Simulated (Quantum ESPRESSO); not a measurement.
## How uniaxial strain moves the moments of MnFeAs

Aim: follow moments and order energies of MnFeAs with uniaxial strain.

Method: LDA; plane waves with GBRV 1.5 LDA potentials, no spin-orbit coupling, in Quantum ESPRESSO 7.5.

**1. Set-up**

Symmetry: P4/nmm, No. 129, tetragonal system. Conventional cell: a = 3.743 Å, b = 3.743 Å, c = 5.995 Å, α = 90.00°, β = 90.00°, γ = 90.00°. Nearest to Mn lie 5 As at 2.50 to 2.68 Å and 4 Fe at 2.72 Å. Nearest to Fe lie 4 As at 2.41 Å and 4 Fe at 2.65 Å and 4 Mn at 2.72 Å. Nearest to As lie 4 Fe at 2.41 Å and 5 Mn at 2.50 to 2.68 Å. Farther neighbours are not listed.

The cell comes from the Crystallography Open Database.

**2. Factor along z 0.94, ferro ++++**

Lengths along Cartesian z scale by the factor. Atoms keep their fractional places. Seeded atoms are those given a starting moment.

File pw.in:

```
&CONTROL
  calculation = 'scf'
  prefix = 'pwscf'
  outdir = './tmp'
  pseudo_dir = './pseudo'
  disk_io = 'nowf'
  tprnfor = .true.
  tstress = .true.
/
&SYSTEM
  ibrav = 0
  nat = 6
  ntyp = 3
  ecutwfc = 40
  ecutrho = 280
  nbnd = 53
  occupations = 'smearing'
  smearing = 'fd'
  degauss = 0.00734986
  nspin = 2
  starting_magnetization(1) = 0.2333
  starting_magnetization(2) = 0.175
  starting_magnetization(3) = 0
/
&ELECTRONS
  conv_thr = 1.2d-08
  electron_maxstep = 150
  mixing_beta = 0.3
/
ATOMIC_SPECIES
Mn     54.9380 mn_lda_v1.5.uspp.F.UPF
Fe     55.8450 fe_lda_v1.5.uspp.F.UPF
As     74.9216 as_lda_v1.uspp.F.UPF
CELL_PARAMETERS angstrom
   3.7429000000    0.0000000000    0.0000000000
   0.0000000000    3.7429000000    0.0000000000
   0.0000000000    0.0000000000    5.6350180000
ATOMIC_POSITIONS crystal
Mn      0.0000000000    0.5000000000    0.3293000000
Mn      0.5000000000    0.0000000000    0.6707000000
Fe      0.0000000000    0.0000000000    0.0000000000
Fe      0.5000000000    0.5000000000    0.0000000000
As      0.0000000000    0.5000000000    0.7460000000
As      0.5000000000    0.0000000000    0.2540000000
K_POINTS automatic
8 8 8 0 0 0
```

The run is started by

```
> OMP_NUM_THREADS=1 mpirun -n 2 pw.x -nk 2 -in pw.in > pw.out
```

What it wrote:

```text
Program PWSCF v.7.5 starts

     Message from routine setup:
     using ibrav=0 with symmetry is DISCOURAGED, use correct ibrav instead

     K-points division:     npool     =       2
     Subspace diagonalization in iterative solution of the eigenvalue problem:

     bravais-lattice index     =            0
     lattice parameter (alat)  =       7.0731  a.u.
     unit-cell volume          =     532.7315 (a.u.)^3
     number of atoms/cell      =            6
     number of atomic types    =            3
     number of electrons       =        72.00
     number of Kohn-Sham states=           53
     kinetic-energy cutoff     =      40.0000  Ry
     charge density cutoff     =     280.0000  Ry
     scf convergence threshold =      1.2E-08
     mixing beta               =       0.3000
     number of iterations used =            8  plain     mixing
     Exchange-correlation= SLA  PZ   NOGX NOGC
                           (   1   1   0   0   0   0   0)

     celldm(1)=   7.073056  celldm(2)=   0.000000  celldm(3)=   0.000000
     celldm(4)=   0.000000  celldm(5)=   0.000000  celldm(6)=   0.000000

     crystal axes: (cart. coord. in units of alat)
               a(1) = (   1.000000   0.000000   0.000000 )
               a(2) = (   0.000000   1.000000   0.000000 )
               a(3) = (   0.000000   0.000000   1.505522 )

     reciprocal axes: (cart. coord. in units 2 pi/alat)
               b(1) = (  1.000000  0.000000  0.000000 )
               b(2) = (  0.000000  1.000000  0.000000 )
               b(3) = (  0.000000  0.000000  0.664221 )

     PseudoPot. # 1 for Mn read from file:
     mn_lda_v1.5.uspp.F.UPF
     Pseudo is Ultrasoft + core correction, Zval = 15.0

     PseudoPot. # 2 for Fe read from file:
     fe_lda_v1.5.uspp.F.UPF
     Pseudo is Ultrasoft + core correction, Zval = 16.0

     PseudoPot. # 3 for As read from file:
     as_lda_v1.uspp.F.UPF
     Pseudo is Ultrasoft + core correction, Zval =  5.0

     atomic species   valence    mass     pseudopotential
     Mn               15.00    54.93800     Mn( 1.00)
     Fe               16.00    55.84500     Fe( 1.00)
     As                5.00    74.92160     As( 1.00)

     Starting magnetic structure
     atomic species   magnetization
     Mn              0.233
     Fe              0.175
     As              0.000

     16 Sym. Ops., with inversion, found ( 8 have fractional translation)

   Cartesian axes

     site n.     atom                  positions (alat units)
         1        Mn     tau(   1) = (   0.0000000   0.5000000   0.4957684  )
         2        Mn     tau(   2) = (   0.5000000   0.0000000   1.0097536  )
         3        Fe     tau(   3) = (   0.0000000   0.0000000   0.0000000  )
         4        Fe     tau(   4) = (   0.5000000   0.5000000   0.0000000  )
         5        As     tau(   5) = (   0.0000000   0.5000000   1.1231194  )
         6        As     tau(   6) = (   0.5000000   0.0000000   0.3824026  )

     number of k points=    75  Fermi-Dirac smearing, width (Ry)=  0.0073
                       cart. coord. in units 2pi/alat
        k(    1) = (   0.0000000   0.0000000   0.0000000), wk =   0.0019531
        k(    2) = (   0.0000000   0.0000000   0.0830277), wk =   0.0039062
        k(    3) = (   0.0000000   0.0000000   0.1660554), wk =   0.0039062
        k(    4) = (   0.0000000   0.0000000   0.2490831), wk =   0.0039062
        k(    5) = (   0.0000000   0.0000000  -0.3321107), wk =   0.0019531
        [... 70 further k-points ...]

     Dense  grid:    42085 G-vectors     FFT dimensions: (  40,  40,  60)

     Smooth grid:    18259 G-vectors     FFT dimensions: (  30,  30,  45)

     Check: negative core charge=   -0.000036
     Generating pointlists ...
     new r_m :   0.2588 (alat units)  1.8304 (a.u.) for type    1
     new r_m :   0.2597 (alat units)  1.8366 (a.u.) for type    2
     new r_m :   0.2588 (alat units)  1.8304 (a.u.) for type    3

     Initial potential from superposition of free atoms

     starting charge      68.9994, renormalised to      72.0000
     Starting wfcs are   60 randomized atomic wfcs

     Self-consistent Calculation

     iteration #  1     ecut=    40.00 Ry     beta= 0.30
     Davidson diagonalization with overlap
     ethr =  1.00E-02,  avg # of iterations =  3.1

     total energy              =    -990.75551233 Ry
     estimated scf accuracy    <      31.16946349 Ry

     total magnetization       =     2.76 Bohr mag/cell
     absolute magnetization    =     2.89 Bohr mag/cell

     iteration #  2     ecut=    40.00 Ry     beta= 0.30
     Davidson diagonalization with overlap
     ethr =  1.00E-02,  avg # of iterations =  3.1

     total energy              =    -998.12221912 Ry
     estimated scf accuracy    <     141.53596182 Ry

     total magnetization       =     0.50 Bohr mag/cell
     absolute magnetization    =     0.62 Bohr mag/cell

     [... further iterations left out ...]

     iteration # 24     ecut=    40.00 Ry     beta= 0.30
     Davidson diagonalization with overlap
     ethr =  6.33E-11,  avg # of iterations =  1.6

     total energy              =   -1002.65570597 Ry
     estimated scf accuracy    <       0.00000002 Ry

     total magnetization       =     6.52 Bohr mag/cell
     absolute magnetization    =     6.89 Bohr mag/cell

     iteration # 25     ecut=    40.00 Ry     beta= 0.30
     Davidson diagonalization with overlap
     ethr =  2.44E-11,  avg # of iterations =  2.1

     Magnetic moment per site  (integrated on atomic sphere of radius R)
     atom   1 (R=0.259)  charge= 12.9705  magn=  2.7630
     atom   2 (R=0.259)  charge= 12.9705  magn=  2.7630
     atom   3 (R=0.260)  charge= 14.3224  magn=  0.3518
     atom   4 (R=0.260)  charge= 14.3224  magn=  0.3518
     atom   5 (R=0.259)  charge=  2.5456  magn= -0.0383
     atom   6 (R=0.259)  charge=  2.5456  magn= -0.0383

     End of self-consistent calculation

     Number of k-points >= 100: set verbosity='high' to print the bands.

     the Fermi energy is    14.9924 ev

!    total energy              =   -1002.65570600 Ry
     estimated scf accuracy    <          2.4E-10 Ry
     smearing contrib. (-TS)   =      -0.01684114 Ry
     internal energy E=F+TS    =   -1002.63886486 Ry

     The total energy is F=E-TS. E is the sum of the following terms:
     one-electron contribution =    -556.19476428 Ry
     hartree contribution      =     315.49184664 Ry
     xc contribution           =    -172.93242606 Ry
     ewald contribution        =    -589.00352116 Ry

     total magnetization       =     6.52 Bohr mag/cell
     absolute magnetization    =     6.89 Bohr mag/cell

     convergence has been achieved in  25 iterations

     Forces acting on atoms (cartesian axes, Ry/au):

     atom    1 type  1   force =     0.00000000    0.00000000   -0.03933609
     atom    2 type  1   force =     0.00000000    0.00000000    0.03933609
     atom    3 type  2   force =     0.00000000    0.00000000    0.00000000
     atom    4 type  2   force =     0.00000000    0.00000000    0.00000000
     atom    5 type  3   force =     0.00000000    0.00000000    0.01833630
     atom    6 type  3   force =     0.00000000    0.00000000   -0.01833630

     Total force =     0.061377     Total SCF correction =     0.000012

     Computing stress (Cartesian axis) and pressure

          total   stress  (Ry/bohr**3)                   (kbar)     P=      -94.62
  -0.00089606   0.00000000   0.00000000         -131.81        0.00        0.00
   0.00000000  -0.00089606   0.00000000            0.00     -131.81        0.00
   0.00000000   0.00000000  -0.00013743            0.00        0.00      -20.22

=------------------------------------------------------------------------------=
   JOB DONE.
=------------------------------------------------------------------------------=
```

The job ended after 5.8 min (2 MPI ranks of Intel Xeon 6975P-C (Granite Rapids), shared host; peak memory 0.57 GiB).

Spin moment in the atom's sphere by atom:

| atom | spin moment in the atom's sphere (μB) |
| --- | --- |
| Mn1 | 2.76 |
| Mn2 | 2.76 |
| Fe3 | 0.35 |
| Fe4 | 0.35 |
| As5 | -0.04 |
| As6 | -0.04 |

Read from the output:

| Property | Result |
| --- | --- |
| smearing term TS | 0.2291 eV |
| pressure | -9.462 GPa |
| magnetization | 6.516 μB |
| absolute magnetization | 6.89 μB |
| final state | ferromagnetic |

**3. Factor along z 0.94, antiferro +-+-**

File pw.in:

```
&CONTROL
  calculation = 'scf'
  prefix = 'pwscf'
  outdir = './tmp'
  pseudo_dir = './pseudo'
  disk_io = 'nowf'
  tprnfor = .true.
  tstress = .true.
/
&SYSTEM
  ibrav = 0
  nat = 6
  ntyp = 5
  ecutwfc = 40
  ecutrho = 280
  nbnd = 47
  occupations = 'smearing'
  smearing = 'fd'
  degauss = 0.00734986
  nspin = 2
  starting_magnetization(1) = 0.2333
  starting_magnetization(2) = -0.2333
  starting_magnetization(3) = 0.175
  starting_magnetization(4) = -0.175
  starting_magnetization(5) = 0
/
&ELECTRONS
  conv_thr = 1.2d-08
  electron_maxstep = 150
  mixing_beta = 0.3
/
ATOMIC_SPECIES
Mn1    54.9380 mn_lda_v1.5.uspp.F.UPF
Mn2    54.9380 mn_lda_v1.5.uspp.F.UPF
Fe1    55.8450 fe_lda_v1.5.uspp.F.UPF
Fe2    55.8450 fe_lda_v1.5.uspp.F.UPF
As     74.9216 as_lda_v1.uspp.F.UPF
CELL_PARAMETERS angstrom
   3.7429000000    0.0000000000    0.0000000000
   0.0000000000    3.7429000000    0.0000000000
   0.0000000000    0.0000000000    5.6350180000
ATOMIC_POSITIONS crystal
Mn1     0.0000000000    0.5000000000    0.3293000000
Mn2     0.5000000000    0.0000000000    0.6707000000
Fe1     0.0000000000    0.0000000000    0.0000000000
Fe2     0.5000000000    0.5000000000    0.0000000000
As      0.0000000000    0.5000000000    0.7460000000
As      0.5000000000    0.0000000000    0.2540000000
K_POINTS automatic
8 8 8 0 0 0
```

What it wrote:

```text
     [... lines left out ...]
Program PWSCF v.7.5 starts
     [... lines left out ...]
     number of atoms/cell      =            6
     [... lines left out ...]
     number of electrons       =        72.00
     number of Kohn-Sham states=           47
     kinetic-energy cutoff     =      40.0000  Ry
     charge density cutoff     =     280.0000  Ry
     scf convergence threshold =      1.2E-08
     [... lines left out ...]
      4 Sym. Ops. (no inversion) found
     [... lines left out ...]
     number of k points=   125  Fermi-Dirac smearing, width (Ry)=  0.0073
     [... lines left out ...]
     iteration # 22     ecut=    40.00 Ry     beta= 0.30
     [... lines left out ...]
[key lines of the parts left out:]
total energy              =   -1002.66974436 Ry
total magnetization       =     0.00 Bohr mag/cell
```

The job ended after 7.5 min (2 MPI ranks; peak memory 0.71 GiB).

Residual by cycle:

cycle, log10 residual and a bar from the least value:
```
        1        2.6 ##############################
        3        2.2 ############################
        5        1.1 ########################
        6       -0.1 ###################
        8       -0.7 ################
       10        0.1 ###################
       12       -1.1 ##############
       14       -2.0 ###########
       16       -2.2 ##########
       17       -1.8 ###########
       19       -3.5 ####
       21       -4.5
```

The run was cut off at its time limit.

After 21 cycles the residual stands at 3.4e-5.

**4. Factor along z 0.94, no spin polarisation**

File pw.in:

```
&CONTROL
  calculation = 'scf'
  prefix = 'pwscf'
  outdir = './tmp'
  pseudo_dir = './pseudo'
  disk_io = 'nowf'
  tprnfor = .true.
  tstress = .true.
/
&SYSTEM
  ibrav = 0
  nat = 6
  ntyp = 3
  ecutwfc = 40
  ecutrho = 280
  nbnd = 47
  occupations = 'smearing'
  smearing = 'fd'
  degauss = 0.00734986
/
&ELECTRONS
  conv_thr = 1.2d-08
  electron_maxstep = 150
  mixing_beta = 0.3
/
ATOMIC_SPECIES
Mn     54.9380 mn_lda_v1.5.uspp.F.UPF
Fe     55.8450 fe_lda_v1.5.uspp.F.UPF
As     74.9216 as_lda_v1.uspp.F.UPF
CELL_PARAMETERS angstrom
   3.7429000000    0.0000000000    0.0000000000
   0.0000000000    3.7429000000    0.0000000000
   0.0000000000    0.0000000000    5.6350180000
ATOMIC_POSITIONS crystal
Mn      0.0000000000    0.5000000000    0.3293000000
Mn      0.5000000000    0.0000000000    0.6707000000
Fe      0.0000000000    0.0000000000    0.0000000000
Fe      0.5000000000    0.5000000000    0.0000000000
As      0.0000000000    0.5000000000    0.7460000000
As      0.5000000000    0.0000000000    0.2540000000
K_POINTS automatic
8 8 8 0 0 0
```

What it wrote:

```text
     [... lines left out ...]
Program PWSCF v.7.5 starts
     [... lines left out ...]
     number of atoms/cell      =            6
     [... lines left out ...]
     number of electrons       =        72.00
     number of Kohn-Sham states=           47
     kinetic-energy cutoff     =      40.0000  Ry
     charge density cutoff     =     280.0000  Ry
     scf convergence threshold =      1.2E-08
     [... lines left out ...]
     16 Sym. Ops., with inversion, found ( 8 have fractional translation)
     [... lines left out ...]
     number of k points=    75  Fermi-Dirac smearing, width (Ry)=  0.0073
     [... lines left out ...]
     iteration # 24     ecut=    40.00 Ry     beta= 0.30
     [... lines left out ...]
     the Fermi energy is    14.8876 ev
!    total energy              =   -1002.60930552 Ry
     estimated scf accuracy    <          1.7E-09 Ry
     smearing contrib. (-TS)   =      -0.02195227 Ry
     [... lines left out ...]
     convergence has been achieved in  24 iterations
     [... lines left out ...]
     Total force =     0.038957     Total SCF correction =     0.000097
     [... lines left out ...]
          total   stress  (Ry/bohr**3)                   (kbar)     P=     -203.84
     [... lines left out ...]
```

Elapsed: 2.6 min, on 2 MPI ranks; peak memory 0.4 GiB.

This step gave:

```
smearing term TS : 0.2987 eV
pressure         : -20.38 GPa
final state      : non-magnetic (no spin polarisation)
```

**5. Factor along z 1.03, no spin polarisation**

Edit pw.in of step 4 so:

```diff
@@ -32,3 +32,3 @@
    0.0000000000    3.7429000000    0.0000000000
-   0.0000000000    0.0000000000    5.6350180000
+   0.0000000000    0.0000000000    6.1745410000
 ATOMIC_POSITIONS crystal
```

What it wrote:

```text
     [... lines left out ...]
Program PWSCF v.7.5 starts
     [... lines left out ...]
     number of atoms/cell      =            6
     [... lines left out ...]
     number of electrons       =        72.00
     number of Kohn-Sham states=           47
     kinetic-energy cutoff     =      40.0000  Ry
     charge density cutoff     =     280.0000  Ry
     scf convergence threshold =      1.2E-08
     [... lines left out ...]
     16 Sym. Ops., with inversion, found ( 8 have fractional translation)
     [... lines left out ...]
     number of k points=    75  Fermi-Dirac smearing, width (Ry)=  0.0073
     [... lines left out ...]
     iteration # 11     ecut=    40.00 Ry     beta= 0.30
     [... lines left out ...]
[key lines of the parts left out:]
total energy              =   -1002.53699185 Ry
```

Elapsed: 76 s, on 2 MPI ranks; peak memory 0.32 GiB.

Residual by cycle:

cycle, log10 residual and a bar from the least value:
```
        1        2.7 #####################
        2        3.4 ##############################
        3        2.7 #####################
        4        2.1 #############
        5        2.3 ###############
        6        1.5 #####
        7        2.1 ############
        8        1.2 
        9        1.2 
       10        1.3 ##
```

The run was cut off at its time limit.

After 10 cycles the residual stands at 21.

**6. Trends**

The runs not shown differ from these in the moved quantity alone.

States, by row:

| c axis | ferro ++++ | antiferro +-+- | no spin polarisation |
| --- | --- | --- | --- |
| 0.94 | ferromagnetic | - | non-magnetic |
| 0.97 | ferromagnetic | - | - |
| 1 | ferromagnetic | - | - |
| 1.03 | - | - | - |
| 1.06 | - | - | - |

The largest site moment by c axis:

| c axis (factor) | largest site moment (μB) |
| --- | --- |
| 0.9400 | 2.76 |
| 0.9700 | 2.95 |
| 1.0000 | 3.07 |
| 1.0300 | - |
| 1.0600 | - |

The energy less that of the parallel start by c axis:

| c axis (factor) | energy less that of the parallel start (meV a seeded atom) |
| --- | --- |
| 0.9400 | 158 |
| 0.9700 | - |
| 1.0000 | - |
| 1.0300 | - |
| 1.0600 | - |

Table of energy over the lowest by c axis; values in meV an atom:

| c axis (factor) | ferro ++++ | no spin polarisation |
| --- | --- | --- |
| 0.9400 | 0 | 105 |
| 0.9700 | 16.2 | - |
| 1.0000 | 51.2 | - |
| 1.0300 | - | - |
| 1.0600 | - | - |

**7. Outcome**

| Item | Value |
| --- | --- |
| moment, parallel start | 2.76 to 3.07 μB |
| states met from these starts | ferromagnetic |

The moment of the parallel start goes from 2.76 μB at 0.94 to 3.07 μB at 1. The net moment of the cell goes from 6.52 to 8.00 μB. The radius of the spheres follows the nearest distance, so part of the change of the site moments is the spheres'. No run of the start antiferro +-+- finished, so no opposed order was had. Dashes mark runs that did not finish or were not started for lack of time. Energies are free energies at an electronic temperature of 1160 K, which lowers moments and differences where the moments are itinerant.

[Logs and program files are shortened in this print: banners, set-up blocks, solver, clock and traceback lines can be left out without a mark of their own.]

[Logs are printed without paths, hosts, clocks, repeated set-up lines and the standing remarks that a program may print on its own settings, such as how far it seeks lower states.]

[Hosts, paths, dates, database ids (printed as entryN), source tags and the programs' standing remarks are cut or masked in the printed files.]

[Where a cell is said to come from a database of computed structures, the database is the Materials Project.]
